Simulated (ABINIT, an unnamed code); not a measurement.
Planning a run of ABINIT 10.8.3.22 (patched build) on RbCaH3 (Pm-3m). The input:

```
acell 3*1.0 Angstrom
rprim 
  4.547000000000 0.000000000000 0.000000000000
  0.000000000000 4.547000000000 0.000000000000
  0.000000000000 0.000000000000 4.547000000000
ntypat 3
znucl 37 20 1
natom 5
typat 1 2 3 3 3
xred 
  0.000000000000 0.000000000000 0.000000000000
  0.500000000000 0.500000000000 0.500000000000
  0.000000000000 0.500000000000 0.500000000000
  0.500000000000 0.000000000000 0.500000000000
  0.500000000000 0.500000000000 0.000000000000
pp_dirpath "pseudos"
pseudos "Rb.upf, Ca.upf, H.upf"
ecut 31
ngkpt 2 2 2
nshiftk 1
shiftk 0 0 0
kptopt 1
chksymbreak 0
istwfk *1
occopt 1
irdwfk 1
optdriver 3
nband 163
ecuteps 6.5
inclvkb 2
awtr 1
symchi 1
indata_prefix "in"
outdata_prefix "out"
tmpdata_prefix "tmp"
```

```sh
abinit run.abi > log
```

Estimate wall time and host memory on 1 MPI rank of Arm Neoverse V2, shared host.

It took 35 s; on shared hardware allow 17 s to 69 s. Peak host memory was 0.48 GiB.

[Paths, hosts, dates, memory and timing lines, banners, echoed tables and standing remarks are left out of the program output.]

[Logs are printed without paths, hosts, clocks, repeated set-up lines and the standing remarks that a program may print on its own settings, such as how far it seeks lower states.]

[Runs of the session that timed out or met a known fault of the program may be left out.]

[Hosts, paths, dates, database ids (printed as entryN), source tags and the programs' standing remarks are cut or masked in the printed files.]

[G0W0 gaps are taken among the corrected bands and points alone; a level outside them can change the order at an edge.]

[Where the unnamed code stands beside ABINIT at settings called matched, ABINIT's density can come from a denser mesh and the files from another edition; pairs whose starting gaps differed by over 0.03 eV were left out, so agreement reads better than it is.]
